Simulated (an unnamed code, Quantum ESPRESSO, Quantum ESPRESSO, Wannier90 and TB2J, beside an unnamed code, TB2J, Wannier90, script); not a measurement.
**TB2J couplings of Mn3Pd against the force theorem without a model**

How far can couplings from a Wannier model of Mn3Pd be trusted?

Program: Quantum ESPRESSO, Wannier90 and TB2J, beside the unnamed code. Level of theory: PBE, plane waves, collinear spins. Results are calculated unless marked as measured.

This account leaves out most program logs.

In doubt: a PseudoDojo file used here is known to give poor structures and forces (steps 2, 3, 4, 5, 6, 7), which bears on pressures, cells, forces and phonons; warnings of the run leave room for a lower electronic state (step 8), so energies may not be the lowest and differences between runs may mislead.

**1. Starting point**

It takes space group Pm-3m (No. 221, cubic). Conventional cell: a = 3.856 Å, b = 3.856 Å, c = 3.856 Å, α = 90.00°, β = 90.00°, γ = 90.00°. Nearest to Mn lie 8 Mn at 2.73 Å and 4 Pd at 2.73 Å. Nearest to Pd lie 12 Mn at 2.73 Å. invented: Ni3Pt (Pm-3m) with Pd for Pt, Mn for Ni. Farther neighbours are not listed.

Invented: Ni3Pt (Pm-3m) with Pd for Pt, Mn for Ni.

 

**2. Self-consistent run**

Isotropic couplings come from the two spin channels of a collinear state, so this run has no spin–orbit coupling. It also sets the energy scale for the windows.

Starting order: parallel moments.

Contents of scf.in:

```
&control
  calculation = 'scf', prefix = 'w', outdir = './tmp', pseudo_dir = './pseudo'
/
&system
  ibrav = 0, nat = 4, ntyp = 2
  ecutwfc = 72
  occupations = 'smearing', smearing = 'fd', degauss = 0.003675
  nbnd = 55
  nspin = 2
  starting_magnetization(1) = 0.350
/
&electrons
  conv_thr = 1e-09, mixing_beta = 0.4, mixing_mode = 'plain', electron_maxstep = 100
/
CELL_PARAMETERS angstrom
 3.85645500 0.00000000 0.00000000
 0.00000000 3.85645500 0.00000000
 0.00000000 0.00000000 3.85645500
ATOMIC_SPECIES
 Mn 1.0 Mn.upf
 Pd 1.0 Pd.upf
ATOMIC_POSITIONS crystal
 Mn 0.50000000 0.00000000 0.50000000
 Mn 0.00000000 0.50000000 0.50000000
 Mn 0.50000000 0.50000000 0.00000000
 Pd 0.00000000 0.00000000 0.00000000
K_POINTS automatic
 5 5 5 0 0 0
```

Started as:

```bash
$ OMP_NUM_THREADS=1 mpirun -n 2 pw.x -nk 2 -in scf.in > scf.out
```

On 2 MPI ranks of Arm Neoverse V1, shared host.

This step gave:

```yaml
fermi_energy: 16.55 eV
magnetization: 11.71 μB
absolute_magnetization: 11.89 μB
```

Spin moment in the sphere by atom:

```
atom  spin moment in the sphere (μB)
 Mn1                            3.67
 Mn2                            3.67
 Mn3                            3.67
 Pd4                            0.40
```

The run ends ferromagnetic, in the typed pattern.

**3. Non-self-consistent run**

This interface needs every point of a uniform mesh, without symmetry, and many empty states for the outer window.

Contents of nscf.in:

```
&control
  calculation = 'nscf', prefix = 'w', outdir = './tmp', pseudo_dir = './pseudo', verbosity = 'low'
/
&system
  ibrav = 0, nat = 4, ntyp = 2
  ecutwfc = 72
  occupations = 'smearing', smearing = 'fd', degauss = 0.003675
  nbnd = 90
  nspin = 2
  starting_magnetization(1) = 0.350
  nosym = .true., noinv = .true.
/
&electrons
  conv_thr = 1e-09, mixing_beta = 0.4, mixing_mode = 'plain', electron_maxstep = 100, diago_full_acc = .true.
/
CELL_PARAMETERS angstrom
 3.85645500 0.00000000 0.00000000
 0.00000000 3.85645500 0.00000000
 0.00000000 0.00000000 3.85645500
ATOMIC_SPECIES
 Mn 1.0 Mn.upf
 Pd 1.0 Pd.upf
ATOMIC_POSITIONS crystal
 Mn 0.50000000 0.00000000 0.50000000
 Mn 0.00000000 0.50000000 0.50000000
 Mn 0.50000000 0.50000000 0.00000000
 Pd 0.00000000 0.00000000 0.00000000
K_POINTS crystal
27
 0.0000000000 0.0000000000 0.0000000000 0.03703704
 0.0000000000 0.0000000000 0.3333333333 0.03703704
 0.0000000000 0.0000000000 0.6666666667 0.03703704
 ... (the rest of the uniform mesh)
```

Started as:

```bash
$ OMP_NUM_THREADS=1 mpirun -n 2 pw.x -nk 2 -in nscf.in > nscf.out
```

**4. The interface to Wannier90, spin up**

Overlaps and projections are written for Wannier90; the same call with spin_component = 'down' serves the other channel.

Contents of pw2wan.in:

```
&inputpp
  outdir = './tmp', prefix = 'w', seedname = 'w_up'
  write_mmn = .true., write_amn = .true., spin_component = 'up'
/
```

Started as:

```bash
$ OMP_NUM_THREADS=1 mpirun -n 2 pw2wannier90.x -in pw2wan.in > pw2wannier90_up.out
```

**5. Wannier90, spin up**

Wannier90 first disentangles the subspace, then fixes the gauge.

Contents of w_up.win:

```
num_wann = 36
num_bands = 74
exclude_bands = 1-16
dis_win_max = 62.16
dis_froz_max = 18.55
dis_num_iter = 200
dis_conv_tol = 1e-7
dis_mix_ratio = 0.8
num_iter = 100
conv_tol = 1e-6
conv_window = 4
num_print_cycles = 50
guiding_centres = true
write_hr = true
write_xyz = true
begin projections
f=0.500000,0.000000,0.500000:s;p;d
f=0.000000,0.500000,0.500000:s;p;d
f=0.500000,0.500000,0.000000:s;p;d
f=0.000000,0.000000,0.000000:s;p;d
end projections
begin unit_cell_cart
ang
 3.85645500 0.00000000 0.00000000
 0.00000000 3.85645500 0.00000000
 0.00000000 0.00000000 3.85645500
end unit_cell_cart
begin atoms_frac
Mn 0.50000000 0.00000000 0.50000000
Mn 0.00000000 0.50000000 0.50000000
Mn 0.50000000 0.50000000 0.00000000
Pd 0.00000000 0.00000000 0.00000000
end atoms_frac
mp_grid = 3 3 3
begin kpoints
 0.0000000000 0.0000000000 0.0000000000
 0.0000000000 0.0000000000 0.3333333333
 0.0000000000 0.0000000000 0.6666666667
 ... (the rest of the uniform mesh)
end kpoints
```

Started as:

```bash
$ OMP_NUM_THREADS=1 mpirun -n 2 wannier90.x w_up > wannier90_up.out
```

This step gave:

```yaml
gauge_invariant_spread: 22.04 Å²
diagonal_spread: 4.19e-4 Å²
off_diagonal_spread: 5.901 Å²
total_spread: 27.94 Å²
```

Interpolated by postw90 (geninterp) along a path through the zone, the model misses the run's bands near the Fermi energy by 26 meV r.m.s. (162 meV at most).

**6. Subspace and localisation, spin down**

w_dn.win is the same file as w_up.win; the overlaps are those of the other spin channel.

Started as:

```bash
$ OMP_NUM_THREADS=1 mpirun -n 2 wannier90.x w_dn > wannier90_dn.out
```

This step gave:

```
gauge-invariant spread : 22.78 Å²
diagonal spread        : 7.76e-4 Å²
off-diagonal spread    : 6.092 Å²
total spread           : 28.87 Å²
```

Interpolated by postw90 (geninterp) along a path through the zone, the model misses the run's bands near the Fermi energy by 38 meV r.m.s. (324 meV at most).

**7. Couplings by TB2J, mesh 7×7×7**

TB2J builds Green's functions from the two spin models and rotates the on-site exchange splitting of each magnetic atom.

Started as:

```bash
$ OMP_NUM_THREADS=1 wann2J.py --posfile POSCAR --efermi 16.5471 --kmesh 7 7 7 --elements Mn --prefix_up w_up --prefix_down w_dn --emin -9.2 --nz 60 --rcut 8 --np 1 --output_path TB2J_results > tb2j.out
```

exchange.out, its first lines:

```text
==========================================================================================
Information:
Exchange parameters generated by TB2J 0.9.22
 Input from collinear Wannier90 data.
 Tight binding data from ./.
 Prefix of wannier function files:w_up and w_dn.
Warning: Please check if the noise level of Wannier function Hamiltonian to make sure it is much smaller than the exchange values.

Wannier90 WS interpolation: global ndegen Wigner-Seitz weights (scheme 1).

==========================================================================================
Cell (Angstrom):
3.85645500  0.00000000  0.00000000
0.00000000  3.85645500  0.00000000
0.00000000  0.00000000  3.85645500

==========================================================================================
Atoms:
(Note: charge and magmoms only count the wannier functions.)
Atom number        x             y             z       w_charge  w_magmom
Mn1             1.92822750    0.00000000    1.92822750    6.8725    3.7237
Mn2             0.00000000    1.92822750    1.92822750    6.8621    3.7201
Mn3             1.92822750    1.92822750    0.00000000    6.8728    3.7360
Pd1             0.00000000    0.00000000    0.00000000   10.3681    0.2330
Total                                                    30.9755   11.4128

==========================================================================================
Orbitals used in decomposition:
The name of the orbitals for the decomposition:
Mn1 : ['orb_1', 'orb_2', 'orb_3', 'orb_4', 'orb_5', 'orb_6', 'orb_7', 'orb_8', 'orb_9']
Mn2 : ['orb_1', 'orb_2', 'orb_3', 'orb_4', 'orb_5', 'orb_6', 'orb_7', 'orb_8', 'orb_9']
Mn3 : ['orb_1', 'orb_2', 'orb_3', 'orb_4', 'orb_5', 'orb_6', 'orb_7', 'orb_8', 'orb_9']

==========================================================================================
Exchange:
    i      j          R        J_iso(meV)          vector          distance(A)
----------------------------------------------------------------------------------------
   Mn2   Mn1   ( -1,   0,   0) -26.1303   (-1.928, -1.928,  0.000)  2.727
J_iso: -26.1303
Combined J tensor (meV) [J = Jiso*I + DMI_antisymmetric + Jani_symmetric]:
[[-26.13   0.     0.  ]
 [  0.   -26.13   0.  ]
 [  0.     0.   -26.13]]
----------------------------------------------------------------------------------------
   Mn2   Mn3   ( -1,   0,   0) -8.1565   (-1.928,  0.000, -1.928)  2.727
J_iso: -8.1565
Combined J tensor (meV) [J = Jiso*I + DMI_antisymmetric + Jani_symmetric]:
[[-8.156  0.     0.   ]
 [ 0.    -8.156  0.   ]
 [ 0.     0.    -8.156]]
----------------------------------------------------------------------------------------
   Mn2   Mn3   ( -1,   0,   1) -3.0135   (-1.928,  0.000,  1.928)  2.727
J_iso: -3.0135
Combined J tensor (meV) [J = Jiso*I + DMI_antisymmetric + Jani_symmetric]:
[[-3.013  0.     0.   ]
 [ 0.    -3.013  0.   ]
 [ 0.     0.    -3.013]]
----------------------------------------------------------------------------------------
   Mn2   Mn1   ( -1,   1,   0) -84.2908   (-1.928,  1.928,  0.000)  2.727
J_iso: -84.2908
```

**8. The force theorem without a model**

The same theorem can be summed over the plane-wave states with the whole exchange field, which needs no model and serves as the reference.

Contents of input.yaml:

```yaml
crystal:
  lattice:
    - [3.856455, 0.0, 0.0]
    - [0.0, 3.856455, 0.0]
    - [0.0, 0.0, 3.856455]
  atoms:
    - { symbol: Mn, position: [0.5, 0.0, 0.5], spin: 3.5 }
    - { symbol: Mn, position: [0.0, 0.5, 0.5], spin: 3.5 }
    - { symbol: Mn, position: [0.5, 0.5, 0.0], spin: 3.5 }
    - { symbol: Pd, position: [0.0, 0.0, 0.0] }
magnetization:
  spin_polarized: true
kpoints:
  mp_grid: { grid: [5, 5, 5] }
scf:
  occupations: { method: fermi_dirac, width: 0.1 }
  max_iter: 120
hamiltonian:
  xc: pbe
output:
  eigenstates:
    nscf_kmesh: { grid: [7, 7, 7] }
    top_band: c94
    exchange_couplings: { magnetic: [{ species: Mn }], moments: rigid }
```

Started as:

```bash
$ dft run input.yaml --threads 2 --pin off --max-ram 5120MiB --backend cpu --events-out ev --progress --plain --runs-dir out
```

Elapsed: 28 s, on 2 threads; peak memory 0.5 GiB; 53 s of CPU time.

Both sets by shell (meV; means, or a range where the pairs of a shell differ clearly):

```
 pair  distance (Å)  pairs           TB2J  without a model
Mn-Mn         2.727     24   -117 to 88.9            -39.7
Mn-Mn         3.856     18  -3.83 to 61.3    -1.28 to 6.11
Mn-Mn         4.723     48  -31.1 to 13.4            0.664
Mn-Mn         5.454     36  -7.52 to 4.92   -3.61 to -2.39
Mn-Mn         6.098     48  -7.94 to 2.81           -0.203
Mn-Mn         6.680     24  -4.01 to 1.67            -1.51
Mn-Mn         7.215     96  -6.04 to 3.84           0.0638
```

**9. Results**

```json
{"J of Mn-Mn at 2.727 Å, TB2J (E = −Σ J e·e, ordered pairs)": "-117 to 88.9 meV", "J of Mn-Mn at 2.727 Å, without a model": "-39.7 meV", "r.m.s. difference over the listed pairs": "178 % of the reference"}
```

In words: For the strongest shell of the reference, Mn-Mn at 2.727 Å, TB2J gives -117 to 88.9 meV and the sum without a model -39.7 meV; over all listed pairs the two differ by 178 % of the reference (r.m.s.). Bonds that the symmetry of this state makes equal differ in TB2J by up to 176 % of its largest coupling, so the Wannier model or TB2J's handling of it breaks the symmetry, and the couplings can't be used. TB2J takes the on-site part of the exchange splitting and leaves out spin-dependent hoppings, so its couplings hang on the Wannier functions; known faults of TB2J with misplaced Wannier centres can add to a miss. The reference is free of that choice, but its convergence in the mesh wasn't tested. Potentials (norm-conserving and PAW), meshes and smearings (0.05 and 0.1 eV) differ too, and the largest site moments are 3.67 and 3.44 μB. Summed over the listed shells with the signs of this state, the reference couplings are negative, so they speak against it. Pd carries a moment too, and its couplings are in neither set. Both rotate rigid moments at a frozen potential, which can miss size and sign. The typed state was kept; it was not shown to be the lowest, and a real sample may order otherwise.

[Logs and program files are shortened in this print: banners, set-up blocks, solver, clock and traceback lines can be left out without a mark of their own.]

[Logs are printed without paths, hosts, clocks, repeated set-up lines and the standing remarks that a program may print on its own settings, such as how far it seeks lower states.]

[Hosts, paths, dates, database ids (printed as entryN), source tags and the programs' standing remarks are cut or masked in the printed files.]

[Where a cell is said to come from a database of computed structures, the database is the Materials Project.]

[Lattice constants of own cells that a recipe calls measured were typed without a cited source.]

[This study's Quantum ESPRESSO runs used version 7.5.]
